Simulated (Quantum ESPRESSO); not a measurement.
# GaN (F-43m): zone-centre phonons

Which modes does GaN (F-43m) have at the zone centre?

Method: DFT LDA, scalar-relativistic, plane waves, PseudoDojo norm-conserving pseudopotentials, in Quantum ESPRESSO 7.5.

Most raw output is cut from this account.

## 1. Starting point

The structure is cubic, space group F-43m (No. 216). The conventional cell has a = 4.507 Å, b = 4.507 Å, c = 4.507 Å, α = 90.00°, β = 90.00°, γ = 90.00°. Ga has 4 N at 1.95 Å nearest. N has 4 Ga at 1.95 Å nearest. Farther neighbours and most contacts between anions are not listed.

As a file:

```cif
data_structure
_symmetry_space_group_name_H-M 'F-43m'
_symmetry_Int_Tables_number 216
_cell_length_a 4.5070
_cell_length_b 4.5070
_cell_length_c 4.5070
_cell_angle_alpha 90.000
_cell_angle_beta 90.000
_cell_angle_gamma 90.000
_cell_volume 91.55
loop_
_atom_site_label
_atom_site_type_symbol
_atom_site_symmetry_multiplicity
_atom_site_Wyckoff_symbol
_atom_site_fract_x
_atom_site_fract_y
_atom_site_fract_z
_atom_site_occupancy
Ga1 Ga 4 a 0.00000 0.00000 0.00000 1
N1 N 4 c 0.75000 0.25000 0.75000 1
```

## 2. A first look

Before anything dear is run, a loose run with smearing shows whether this is a metal and how far the cell is from rest.

probe.in reads:

```
&control
   calculation = 'scf'
   prefix = 'x'
   outdir = './tmp'
   pseudo_dir = './pseudo'
   tprnfor = .true.
   tstress = .true.
   verbosity = 'high'
/
&system
   ibrav = 2
   celldm(1) = 8.51699795
   nat = 2
   ntyp = 2
   ecutwfc = 92.0
   occupations = 'smearing'
   smearing = 'gaussian'
   degauss = 0.01
/
&electrons
   conv_thr = 1.0d-07
   mixing_beta = 0.7
   electron_maxstep = 100
/
ATOMIC_SPECIES
 Ga     69.7230  Ga.upf
 N      14.0070  N.upf
ATOMIC_POSITIONS crystal
 Ga     0.000000000   0.000000000   0.000000000
 N      0.750000000   0.750000000   0.750000000
K_POINTS automatic
 8 8 8 0 0 0
```

Run with:

```
> OMP_NUM_THREADS=1 mpirun -n 4 pw.x -nk 4 -in probe.in > probe.out
```

Elapsed: 4.3 s, on 4 MPI ranks of Arm Neoverse V1, shared host.

This step gave:

| Property | Result |
| --- | --- |
| volume per atom | 11.44 Å³ |
| pressure | -6.949 GPa |
| gap on the k-mesh | 1.769 eV |

A gap of 1.8 eV opens on this mesh, so the crystal is taken as an insulator; the start stands at -6.9 GPa.

## 3. Relaxing the cell and atoms

The relaxation runs at a cutoff a fifth above that of the response, since stress converges more slowly with the basis than frequencies do. Forces and stress are brought to rest with tight thresholds.

relax.in reads:

```
&control
   calculation = 'vc-relax'
   prefix = 'x'
   outdir = './tmp'
   pseudo_dir = './pseudo'
   tprnfor = .true.
   tstress = .true.
   forc_conv_thr = 2.0d-05
   etot_conv_thr = 1.0d-07
   nstep = 40
/
&system
   ibrav = 2
   celldm(1) = 8.51699795
   nat = 2
   ntyp = 2
   ecutwfc = 110
   occupations = 'fixed'
   nbnd = 11
/
&electrons
   conv_thr = 1.0d-11
   mixing_beta = 0.7
   electron_maxstep = 100
/
&ions
/
&cell
   press_conv_thr = 0.2
/
ATOMIC_SPECIES
 Ga     69.7230  Ga.upf
 N      14.0070  N.upf
ATOMIC_POSITIONS crystal
 Ga     0.000000000   0.000000000   0.000000000
 N      0.750000000   0.750000000   0.750000000
K_POINTS automatic
 10 10 10 0 0 0
```

Run with:

```
> OMP_NUM_THREADS=1 mpirun -n 4 pw.x -nk 4 -in relax.in > relax.out
```

Wall time 44 s (4 MPI ranks).

The steps of the relaxation:

```
step  energy less that of the first step (eV)  largest force (eV/Å)  pressure (GPa)  volume (Å³)
   1                                   0.0000                0.0000           -6.79        22.89
   2                                  -0.0178                0.0000           -0.29        22.10
   3                                  -0.0179                0.0000            0.02        22.07
   4                                  -0.0179                0.0000            0.00        22.07
   5                                  -0.0177                0.0000            0.00        22.07
```

```
conventional cell, symmetrised  before  after  change
                         a (Å)   4.507  4.453  -1.2 %
                         b (Å)   4.507  4.453  -1.2 %
                         c (Å)   4.507  4.453  -1.2 %
              volume (Å³/atom)   11.44  11.04  -3.6 %
```

The relaxed structure:

```cif
data_structure
_symmetry_space_group_name_H-M 'P 1'
_symmetry_Int_Tables_number 1
_cell_length_a 3.1486
_cell_length_b 3.1486
_cell_length_c 3.1486
_cell_angle_alpha 60.000
_cell_angle_beta 60.000
_cell_angle_gamma 60.000
_cell_volume 22.07
loop_
_atom_site_label
_atom_site_type_symbol
_atom_site_fract_x
_atom_site_fract_y
_atom_site_fract_z
_atom_site_occupancy
Ga1 Ga 0.00000 0.00000 0.00000 1
N2 N 0.75000 0.75000 0.75000 1
```

The last row of the table of steps is pw.x's closing run on a basis chosen anew for the final cell, so its energy can jump.

This step gave:

| Quantity | Value |
| --- | --- |
| volume per atom | 11.04 Å³ |
| pressure | 0.004 GPa |
| gap on the k-mesh | 2.010 eV |

The volume changes by -3.6 % from the cell with which this run began.

## 4. Ground state

Perturbation theory inherits every error of the wavefunctions, so the threshold is set near the limit of the arithmetic. With a gap, occupations are fixed, which also allows the response to an electric field.

scf.in reads:

```
&control
   calculation = 'scf'
   prefix = 'x'
   outdir = './tmp'
   pseudo_dir = './pseudo'
   tprnfor = .true.
   tstress = .true.
/
&system
   ibrav = 2
   celldm(1) = 8.41462023
   nat = 2
   ntyp = 2
   ecutwfc = 92.0
   occupations = 'fixed'
   nbnd = 11
/
&electrons
   conv_thr = 1.0d-12
   mixing_beta = 0.7
   electron_maxstep = 100
/
ATOMIC_SPECIES
 Ga     69.7230  Ga.upf
 N      14.0070  N.upf
ATOMIC_POSITIONS crystal
 Ga     0.000000000   0.000000000   0.000000000
 N      0.750000000   0.750000000   0.750000000
K_POINTS automatic
 12 12 12 0 0 0
```

Run with:

```
> OMP_NUM_THREADS=1 mpirun -n 4 pw.x -nk 4 -in scf.in > scf.out
```

It took 15 s on 4 MPI ranks.

This step gave:

```yaml
pressure: 0.031 GPa
```

The cell stands at 0.031 GPa, close enough for phonons.

## 5. Zone-centre response

At q = 0 one unit cell holds all displacements; symmetry groups them into irreducible representations that are solved one by one. The response to a field gives ε∞ and the Born charges, which polar modes need.

ph.in reads:

```
phonons
&inputph
   prefix = 'x'
   outdir = './tmp'
   fildyn = 'g.dyn'
   tr2_ph = 1.0d-18
   epsil = .true.
/
0.000000000000 0.000000000000 0.000000000000
```

Run with:

```
> OMP_NUM_THREADS=1 mpirun -n 4 ph.x -nk 4 -in ph.in > ph.out
```

The job ended after 4.2 min (4 MPI ranks).

This step gave:

```yaml
miss_of_the_charge_sum_rule: 5.20e-4 e
largest_acoustic_frequency_at_the_zone_centre_before_the_sum_rule: 1.4 cm⁻¹
highest_optical_zone_centre_mode_no_lo_to_term: 553.9 cm⁻¹
lowest_optical_zone_centre_mode: 553.9 cm⁻¹
mean_high_frequency_dielectric_constant: 5.764
largest_born_charge_in_size_third_of_the_trace: 2.646 e
```

Born charge (rows field, columns displacement), before the sum rule (e), principal values of the symmetric part by kind of site:

```
atom  atoms with these values    low  middle   high   mean
 Ga1                        1   2.65    2.65   2.65   2.65
  N2                        1  -2.65   -2.65  -2.65  -2.65
```

In full for N2:

```
-2.65  0.00  0.00
 0.00 -2.65  0.00
 0.00  0.00 -2.65
```

High-frequency dielectric tensor:

```
5.76 0.00 0.00
0.00 5.76 0.00
0.00 0.00 5.76
```

The acoustic modes at Γ come out as far as 1.4 cm⁻¹ from zero, where they should vanish, a small numerical error; the Born charges miss their sum rule by 5.2e-4 e, which is good.

## 6. Modes with the sum rule

A rigid shift of the crystal must cost nothing, but grids and finite bases break this; the acoustic sum rule is imposed before the matrix is diagonalised again. With Born charges the intensities follow, and the static dielectric tensor.

dynmat.in reads:

```
&input
   fildyn = 'g.dyn'
   asr = 'simple'
   fileig = 'dynmat.eig'
   lperm = .true.
/
```

Run with:

```
> dynmat.x -in dynmat.in > dynmat.out
```

Wall time 0.46 s (1 thread).

This step gave:

| Property | Result |
| --- | --- |
| mean static dielectric constant | 10.12 |

Unit eigenvectors of the mass-weighted matrix after the sum rule; no LO-TO term. The modes at Γ (shares of kinetic energy by element, %):

```
mode  frequency (cm⁻¹)  symmetry  Ga %  N %
   1               0.0  acoustic    83   17
   2               0.0  acoustic    83   17
   3               0.0  acoustic    83   17
   4             553.9        T2    17   83
   5             553.9        T2    17   83
   6             553.9        T2    17   83
```

Displacements in mode 4 (553.9 cm⁻¹), the largest set to 1:
```
Ga1  0.00  0.00 -0.20
N2   0.00  0.00  1.00
```

Degenerate modes summed, no LO-TO term. Infrared lines, with heights relative to the strongest:

```
position (cm⁻¹)  lines merged  label  IR intensity, relative
            554             3     T2                     100
```

Static dielectric tensor (ions relaxed, fixed cell):

```
10.12  0.00  0.00
 0.00 10.12  0.00
 0.00  0.00 10.12
```

The rule moves no optical mode by more than 0.1 cm⁻¹.

## 7. The LO-TO splitting (1 0 0)

A longitudinal polar mode sets up a macroscopic field that stiffens it; the term hangs on the direction from which q goes to zero.

dynmat.in reads:

```
&input
   fildyn = 'g.dyn'
   asr = 'simple'
   fileig = 'dynmat.eig'
   q(1) = 1.0
   q(2) = 0.0
   q(3) = 0.0
/
```

Run with:

```
> dynmat.x -in dynmat.in > dynmat.out
```

Run time: 0.45 s. Hardware: 1 thread.

Read from the output:

```yaml
highest_mode_moved_by_the_lo_to_term: 734.1 cm⁻¹
```

Zone-centre frequencies as printed; negative means imaginary. Modes:

```
mode  frequency (cm⁻¹)
   1                 0
   2                 0
   3                 0
   4             553.9
   5             553.9
   6             734.1
```

The field moves one mode, from 554 to 734 cm⁻¹; the others stay.

## 8. What came out

| Property | Result |
| --- | --- |
| space group after relaxation | F-43m |
| volume per atom | 11.0 Å³ |
| gap on the k-mesh | 2.01 eV |
| highest optical zone-centre mode (no LO-TO term) | 553.9 cm⁻¹ |
| highest mode moved by the LO-TO term | 734.1 cm⁻¹ |
| mean high-frequency dielectric constant | 5.76 |
| largest Born charge in size (third of the trace) | 2.65 e |
| mean static dielectric constant | 10.1 |
| imaginary optical modes at the zone centre (no q mesh in this session) | none |

At the LDA level the optical modes of GaN (F-43m) at the zone centre (no LO-TO term) lie at 554 cm⁻¹. Along the directions run, the highest mode that the macroscopic field moves lies at 734 cm⁻¹. Lattice motion raises the mean dielectric constant from 5.764 to 10.12. The Born charge of Ga is 2.645 e against a formal charge of +3, somewhat under it. The Lyddane-Sachs-Teller relation holds: (ωLO/ωTO)² is 1.76 and ε₀/ε∞ is 1.76. These are harmonic frequencies at zero temperature: anharmonic shifts and linewidths and thermal expansion are left out. The structure comes from a database and need not be the phase that is stable at ambient conditions.

[Host names and launcher messages were left out of these logs when they were recorded.]

[Logs are printed without paths, hosts, clocks, repeated set-up lines and the standing remarks that a program may print on its own settings, such as how far it seeks lower states.]

[Hosts, paths, dates, database ids (printed as entryN), source tags and the programs' standing remarks are cut or masked in the printed files.]
